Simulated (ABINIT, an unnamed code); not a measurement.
MgS (Niningerite), treated twice.

```
Mg S
1.0
     0.00000    2.60165    2.60165
     2.60165    0.00000    2.60165
     2.60165    2.60165    0.00000
Mg S
1 1
Direct
  0.00000 0.00000 0.00000
  0.50000 0.50000 0.50000
```

The cell and positions come from the Crystallography Open Database and are kept as given unless a step says otherwise.

The first (ABINIT, G0W0 on LDA, norm-conserving files, 4×4×4 mesh, 50 bands, screening to 141.5 eV, Godby-Needs plasmon pole) moved the gap on the mesh from 2.56 eV to 4.30 eV.

Q: What gap does the second give (ABINIT, G0W0 on LDA, norm-conserving files, 4×4×4 mesh, 50 bands, screening to 141.5 eV, contour deformation)?

4.30 eV, that is −0.003 eV from the first. These two treatments agree here; that need not hold for other pole counts or grids.

In the G0W0 run levels were corrected at 2 k points alone, so a gap called «on the mesh» is the least over those, and an edge elsewhere would be missed.

The 4×4×4 mesh is coarse for this cell, which bears on the long-range parts of exchange and screening.

Wall times in the study that this comes from, which may hold more runs than are used here (ABINIT, LDA, MgS, 2 atoms, cutoff 38 Ha), all on 1 thread of Arm Neoverse V2, shared host:

| run | k-mesh | bands | screening cutoff | frequencies | wall time |
| --- | --- | --- | --- | --- | --- |
| SCF | 6×6×6 | – | – | – | 12 s |
| states at fixed density | 4×4×4 | 123 | – | – | 46 s |
| screening | 4×4×4 | 50 | 5.2 Ha | plasmon pole | 15 s |
| G0W0 self-energy | 4×4×4 | 50 | 5.2 Ha | plasmon pole | 6.5 s |
| screening | 4×4×4 | 50 | 5.2 Ha | – | 23 s |
| G0W0 self-energy | 4×4×4 | 50 | 5.2 Ha | contour deformation | 4.9 s |

Each time is that of one step. Some steps read the files of earlier runs, which need not all be listed here.

[Paths, hosts, dates, memory and timing lines, banners, echoed tables and standing remarks are left out of the program output.]

[Logs are printed without paths, hosts, clocks, repeated set-up lines and the standing remarks that a program may print on its own settings, such as how far it seeks lower states.]

[Runs of the session that timed out or met a known fault of the program may be left out.]

[Hosts, paths, dates, database ids (printed as entryN), source tags and the programs' standing remarks are cut or masked in the printed files.]

[G0W0 gaps are taken among the corrected bands and points alone; a level outside them can change the order at an edge.]

[Where the unnamed code stands beside ABINIT at settings called matched, ABINIT's density can come from a denser mesh and the files from another edition; pairs whose starting gaps differed by over 0.03 eV were left out, so agreement reads better than it is.]
